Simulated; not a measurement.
# MgO (Fm-3m): Mg_i (8-fold void), q = +2, part 2 of 2

How does the lattice of MgO (Fm-3m) respond to Mg_i (8-fold void) at charge +2, and which states lie at the filling edge? The model is a cell of 54 host atoms with 1 Mg put in.

Plane-wave PAW DFT, r2SCAN; relaxation and single points of a defect supercell at fixed charge in a uniform background.

So far: Starting point; Relaxation, r2SCAN.

## Step 3: Single point

Level of this step: plane-wave PAW DFT, r2SCAN; single point of a charged defect supercell on the structure relaxed with r2SCAN; PAW set soft_1.

Defect states can disperse in a cell of this size, so the energy is taken again at a 2×2×2 shifted mesh, on the relaxed structure. This run also reports how far each state near the gap is spread.

The sampling is now a 2×2×2 shifted mesh.

qp2.point/input.yaml reads:

```yaml
crystal:
  checkpoint: "../qp2.relax.run"
  host: checkpoint
total_charge: 2
basis:
  ecutwfc: 500
  xc_grid: 2
hamiltonian:
  xc: r2scan
  pseudopotentials: { kind: paw, paw: { folder: soft_1 } }
kpoints:
  mp_grid: { grid: [2, 2, 2], shift: [0.5, 0.5, 0.5] }
scf:
  occupations: { method: fermi_dirac, width: 0.01 }
  max_iter: 80
output:
  forces: true
  eigenvalues: true
  charged_corrections:
    epsilon: 3.24
    static_epsilon: 10.37
    defect_position: [0.25, 0.25, 0.916667]
  eigenstates: { localisation: true }
  populations: true
  band_densities: [{ bands: [v1, v1] }, { bands: [c1, c1] }]
  write_density: true
  write_potential: true
  volumetric_format: npy
checkpoint:
  read: "../qp2.relax.run"
  write: "../qp2.point.run"
  compress: false
  write_wavefunctions: false
  write_every: 100000
```

The run is started by

```
> dft run input.yaml --threads 4 --pin off --max-ram 7536MiB --backend cpu --events-out ev --progress --plain --runs-dir out
```

Numbers of over 12 decimals in the logs are rounded to 6 here.

Output:

```text
[...]
crystal.checkpoint: the structure is that of <dir>, a `relax` run, at its step 7: its result, under r2scan at a charge of 2 e; 55 atoms read, 0 with a starting moment; crystal.structure_sha256 for this input is
[...]
Crystal: 55 atoms, lattice volume = 502.776 Å³
Basis set: ecut = 500 eV, 12675 PW (Γ), exchange–correlation on 144×144×144 points (8 copies of the dense FFT grid, shifted against one another)
Bands: 275, of which v1, the nominal top of the filled ones, is band 220 counted from 1 (219 counted from 0)
Symmetry: 1 space group operations
[...]
k-points: 4 of 8 (time reversal used)
[...]
SCF iter   6: F=-69396.888805 eV  HF=-69396.888805 eV  |F-HF|=1.70e-8  |Δ(HF+E_count)|=   4.84e-7  Δρ=4.51e-6  dr2=4.98e-8  dr2_τ=8.07e-9  ethr=2.27e-11  ⟨swp⟩=8.8  Hψ=7256  notcnv=0
SCF 1 converged in 6 iterations: F = -69396.888805 eV  dr2 = 4.98e-8
[...]
SCF converged after 6 iterations
Free energy (F): -69396.888805 eV
[...]
Internal energy: -69396.888805 eV  (E = F + TS)
E sigma→0 (E₀):  -69396.888805 eV
Fermi energy:    10.921514 eV
[...]
--- Forces (eV/Å), atoms counted from 1 ---
  atom   1  Mg     0.00188670     0.00170016     0.00615448
  atom   2  O      0.02480233     0.02602830    -0.02439301
  [... 3 atoms left out ...]
  atom   6  O     -0.00403426    -0.00434539    -0.00335018
  atom   7  Mg     0.00425536     0.00990696     0.01079269
  [... 3 atoms left out ...]
  atom  11  Mg     0.00277423     0.00738457     0.00248209
  atom  12  O      0.03480751    -0.03573151     0.03447024
  [... 6 atoms left out ...]
  atom  19  Mg     0.00588055     0.00653040     0.00378279
  [... 4 atoms left out ...]
  atom  24  O     -0.02110953     0.02155786     0.01966907
  atom  25  Mg    -0.01659793    -0.02110629    -0.01687148
  [... 3 atoms left out ...]
  atom  29  Mg     0.01048019     0.00769369     0.00573096
  [... 25 atoms left out ...]
  atom  55  Mg    -0.03222962    -0.00878004    -0.02511738
  max |Σ_I F_I| component: 1.69e-2 eV/Å
--- Charged-cell corrections in eV (Makov–Payne, q = +2.000 e, ε = 3.240 of the electrons, 10.370 with the ions) ---
[...]
E_corr1          = +3.228629  (monopole, q²α_M/2εL)
  F Makov-Payne    = n/a  (the rows are of the electrons' constant alone; dft place-levels tells what screens the charge)
[...]
--- Band table (eV) ---
[...]
[... further k-points left out ...]
--- Löwdin populations: 55 sites ---
  site symbol       q [e]
     0     Mg      8.4280
     1      O      7.4026
  [... 3 atoms left out ...]
     5      O      7.4022
     6     Mg      8.4393
  [... 3 atoms left out ...]
    10     Mg      8.4280
    11      O      7.4027
  [... 6 atoms left out ...]
    18     Mg      8.4393
  [... 4 atoms left out ...]
    23      O      7.4026
    24     Mg      8.4394
  [... 3 atoms left out ...]
    28     Mg      8.4393
  [... 25 atoms left out ...]
    54     Mg      8.4376
  spilling = 0.008420 (of n_electrons = 440.000000)
--- Band densities, each state counted as filled ---
  window                                       electrons  max residual (eV)  cut levels
  bands: [v1, v1]                               2.000000             1.5e-9           1
  bands: [c1, c1]                               2.000000             1.6e-4           0
```

Elapsed: 68 s, on 4 threads of Intel Xeon Platinum 8259CL at 2.50GHz (Skylake/Cascade Lake), shared host; peak memory 3.4 GiB; 4 min of CPU time.

Under r2SCAN at a 2×2×2 shifted mesh the largest force component on this structure is 0.04 eV/Å.

From eigenstates.tsv, first k-point; energies on the run's zero. The participation number counts the atoms that a state is spread over, of 55; bands count from 0.

```tsv
spin	band	energy (eV)	occupation	participation	largest share on	share
both	214	7.498	2.00	15.3	O18	0.10
both	215	7.578	2.00	14.3	O52	0.17
both	216	7.626	2.00	22.4	O40	0.09
both	217	7.626	2.00	22.4	O16	0.10
both	218	7.925	2.00	20.8	O46	0.10
both	219	7.925	2.00	20.8	O50	0.09
both	220	13.912	0.00	48.9	O2	0.03
both	221	15.790	0.00	43.3	Mg25	0.05
both	222	16.413	0.00	41.6	O6	0.07
both	223	16.489	0.00	29.6	Mg7	0.08
both	224	16.490	0.00	29.6	Mg19	0.08
```

Under r2SCAN at the first k-point of a 2×2×2 shifted mesh, the highest filled state is spread over 21 of 55 atoms, and the lowest empty one, 5.99 eV above it, is spread over 49 of 55 atoms.

Löwdin populations of the atoms near the centre, and their excess over far atoms of the same element, which can also hold differences between inequivalent host sites (the log counts sites from 0):

```tsv
atom	distance from the centre (Å)	electrons	excess
Mg55	0.01	8.438	0.008
O6	1.82	7.402	-0.016
O12	1.83	7.403	-0.015
O2	1.84	7.403	-0.015
O24	1.84	7.403	-0.015
Mg7	2.22	8.439	0.010
Mg29	2.22	8.439	0.010
Mg19	2.22	8.439	0.010
```

Smooth density of the highest filled band in the ac plane at fractional y = 0.250, through the centre, with atoms of Mg within 0.45 Å of it.

Values in units of 1e-2 Å⁻³, 13 rows by 16 columns, each cell a mean:
```
0.0 0.0 0.0 0.0 0.0 0.0 0.0 0.0 0.0 0.0 0.0 0.2 0.1 0.0 0.0 0.0
0.0 0.1 0.1 0.0 0.0 0.0 0.1 0.1 0.0 0.0 0.1 0.6 1.3 0.4 0.0 0.0
0.0 0.1 0.3 0.1 0.0 0.0 0.1 0.3 0.2 0.0 0.0 0.5 3.1 4.1 0.8 0.1
0.0 0.0 0.1 0.1 0.0 0.0 0.0 0.1 0.1 0.1 0.0 0.1 0.7 1.9 1.1 0.2
0.1 0.1 0.0 0.0 0.0 0.0 0.0 0.0 0.0 0.0 0.0 0.1 0.1 0.1 0.1 0.1
0.6 1.3 0.5 0.0 0.0 0.1 0.3 0.1 0.0 0.0 0.1 0.5 0.7 0.1 0.0 0.0
0.5 3.3 3.8 0.5 0.0 0.1 0.6 1.1 0.3 0.0 0.1 0.8 3.5 2.4 0.2 0.0
0.1 0.8 2.0 1.1 0.2 0.0 0.1 0.6 0.5 0.1 0.0 0.2 1.3 2.3 0.8 0.1
0.0 0.0 0.1 0.2 0.1 0.0 0.0 0.0 0.1 0.0 0.0 0.0 0.1 0.2 0.2 0.1
0.0 0.0 0.0 0.0 0.0 0.0 0.2 0.1 0.0 0.0 0.0 0.1 0.1 0.0 0.0 0.0
0.0 0.2 0.2 0.0 0.0 0.1 0.4 0.6 0.1 0.0 0.0 0.2 0.6 0.3 0.0 0.0
0.0 0.1 0.3 0.1 0.0 0.0 0.1 0.6 0.6 0.2 0.0 0.1 0.7 1.0 0.2 0.0
0.0 0.0 0.1 0.1 0.0 0.0 0.0 0.1 0.2 0.1 0.0 0.0 0.1 0.2 0.2 0.0
```
Columns run along a (8.9 Å), rows up along c (8.9 Å). Atoms in or near the plane, at fractional coordinates: Mg at (0.25, 0.92).

Smooth density of the lowest empty band in the ac plane at fractional y = 0.250, through the centre, with atoms of Mg within 0.45 Å of it.

Values in units of 1e-2 Å⁻³, 13 rows by 16 columns, each cell a mean:
```
1.1 1.5 1.3 0.7 0.9 1.6 1.4 1.0 0.8 0.6 0.4 0.1 0.2 0.4 0.6 0.9
0.5 0.2 0.4 0.3 0.8 0.4 0.2 0.5 0.4 0.7 0.5 0.1 0.1 0.1 0.4 0.7
0.5 0.2 1.1 0.4 1.2 1.7 0.5 1.1 0.4 0.4 0.5 0.2 0.2 0.3 0.1 0.5
0.3 0.4 0.3 0.2 1.0 2.1 1.5 0.5 0.2 0.3 0.4 0.2 0.1 0.1 0.1 0.2
0.2 0.3 0.6 0.7 0.9 0.9 0.8 0.9 0.7 0.6 0.5 0.2 0.2 0.2 0.2 0.2
0.1 0.1 0.2 0.5 0.6 0.4 0.1 0.2 0.4 0.6 0.4 0.1 0.1 0.1 0.2 0.2
0.1 0.1 0.4 0.1 0.3 0.3 0.1 0.5 0.2 0.2 0.3 0.1 0.3 0.2 0.1 0.2
0.2 0.1 0.2 0.1 0.1 0.2 0.1 0.1 0.1 0.1 0.2 0.1 0.1 0.2 0.1 0.2
0.3 0.4 0.4 0.3 0.3 0.2 0.2 0.3 0.3 0.3 0.2 0.2 0.2 0.2 0.3 0.4
0.5 0.3 0.5 0.7 0.6 0.3 0.1 0.2 0.4 0.4 0.3 0.2 0.1 0.3 0.5 0.6
0.5 0.2 0.5 0.4 0.9 0.5 0.1 0.3 0.2 0.3 0.3 0.1 0.2 0.2 0.3 0.8
1.1 0.5 1.0 0.4 0.9 1.0 0.2 0.4 0.2 0.1 0.3 0.2 0.2 0.4 0.1 0.6
1.5 2.0 0.8 0.2 1.3 2.1 1.1 0.5 0.2 0.2 0.2 0.2 0.2 0.2 0.2 0.6
```
Columns run along a (8.9 Å), rows up along c (8.9 Å). Atoms in or near the plane, at fractional coordinates: Mg at (0.25, 0.92).

Electrostatic potential energy in the ac plane at fractional y = 0.250, through the centre, with atoms of Mg within 0.45 Å of it. With pseudopotentials it is smooth inside the atoms' cores, unlike the true potential.

Ten even steps from '_' (-23 eV) to '@' (12 eV), each cell a mean:
```
######**..____::**####%%%%@@@@@@%%++==**%%@@@@@@%%
@@@@%%##::______--##%%@@@@@@@@@@@@%%%%%%@@@@@@@@@@
@@@@@@%%**______..##%%@@@@@@@@@@@@@@@@%%@@@@@@@@@@
@@@@##++##**::..::##%%**##@@@@@@@@@@@@****@@@@@@@@
%%@@%%==++%%##****%%%%++==##@@%%%%@@@@##==**@@@@%%
++##%%%%##%%%%%%##%%@@%%##%%@@##****%%@@####@@%%**
..--##@@@@@@@@%%####%%@@@@@@@@##--..==%%@@@@@@%%==
..__++%%@@@@@@%%**==**%%@@@@@@%%++....**@@@@@@@@**
**==**%%@@@@@@%%##====##%%@@@@@@%%**==**%%@@@@@@%%
@@%%%%%%@@@@@@@@%%##**##%%@@@@@@@@%%%%%%@@@@@@@@@@
@@@@@@@@@@@@@@@@@@@@%%%%%%@@@@@@@@@@@@%%@@@@@@@@@@
@@@@##++%%@@@@@@@@@@%%**##@@@@@@@@@@@@****@@@@@@@@
%%@@%%==++@@@@%%%%@@%%++==##@@%%%%%%@@**==**@@%%%%
++##%%%%**%%%%**++**%%%%**%%@@##++++%%%%####@@%%**
__--##@@@@@@%%++....**%%@@@@@@##::__==%%@@@@@@%%==
....++%%@@@@@@##::__--##@@@@@@%%==__..**@@@@@@@@**
**++**%%@@@@@@@@##++++##@@@@@@@@%%++==**%%@@@@@@%%
@@%%%%%%@@@@@@@@@@%%%%%%@@@@@@@@@@%%%%%%@@@@@@@@@@
@@@@@@@@@@@@@@@@@@@@@@%%@@@@@@@@@@@@@@%%@@@@@@@@@@
@@@@##++%%@@@@@@@@@@%%**##@@@@@@@@@@@@****%%@@@@@@
%%@@%%==++@@@@%%%%%%%%++==##@@%%%%%%@@**==**%%%%%%
##%%@@##**%%@@%%**++##%%##%%@@##++**%%%%####%%**++
++##%%%%%%%%%%%%**==++##@@@@@@##::..==%%@@@@%%**==
++**####++--++####**++##%%@@@@%%==__..**%%@@@@%%**
```
Columns run along a (8.9 Å; values clipped at the 3rd and 97th percentile), rows up along c (8.9 Å). Atoms in or near the plane, at fractional coordinates: Mg at (0.25, 0.92).

From the caveats of place-levels on the r2SCAN run of this state at a 2×2×2 shifted mesh, each cut to its opening words:

- charge +2: it parts from the run at its places by a charge that spreads by about 2.1 Å along one vector (1.3 Å or more is wide), by its potential at epsilon 3.24, taken [...]
- charge +2: its alignment with the host at atomic sites is doubtful: the mean over the far sites moves by -0.1118 eV from their farther parts to their nearer, more than [...]
- charge +2: its displacements don't fall off away from the defect: farther atoms stand 0.016 Å off the host's places

## Step 4: What came out

```json
{
 "charge": "+2",
 "total moment": "none, the run has no spin polarisation",
 "energy gained in the first finished relaxation of this state as set up": "9.52 eV, from the start as set up",
 "largest displacement from the places given at the start": "0.41 Å",
 "neighbours of Mg55": "O 1.83, O 1.83, O 1.83, O 1.84, Mg 2.22, Mg 2.23, Mg 2.23, Mg 2.23 Å",
 "highest filled state at the first k-point": "spread over 21 of 55 atoms",
 "lowest empty state at the first k-point": "5.99 eV above it, spread over 49 of 55 atoms"
}
```

What this shows: At charge +2 the cell relaxes by 9.52 eV from its start (a figure that depends in part on that start) in its first finished relaxation; after the last one (r2SCAN) atoms stand up to 0.41 Å from the places given at the start; at the first k-point the highest filled state is spread over 21 of 55 atoms and the lowest empty one lies 5.99 eV above it. place-levels (r2SCAN) holds charge +2 at 0 μB, and puts (+2/+1) at 5.69 eV (no change of the lowest state) above the valence top, with a gap of 5.68 eV. The energy fell by 9.522 eV from the randomly displaced start; against the sites as typed, Mg25 ends farthest off, by 0.41 Å, once the mean shift is taken out. Against a neutral run at the same places, place-levels reads the difference in charge as wide (2.06 Å where it is widest against the cell, wide from 1.26 Å); the carrier so read can be that of either run. Keep in mind: the images are only 8.9 Å apart; r2SCAN makes the gap too small and tends to spread out bound carriers.

[Logs are printed without paths, hosts, clocks, repeated set-up lines and the standing remarks that a program may print on its own settings, such as how far it seeks lower states.]

[Hosts, paths, dates, database ids (printed as entryN), source tags and the programs' standing remarks are cut or masked in the printed files.]

[A defect's name tells the site on which it was built; relaxed atoms can leave that site.]

[For some hosts the program warned that the k-mesh of the response run may be too coarse for force constants and the static dielectric constant; such warnings are not shown here.]
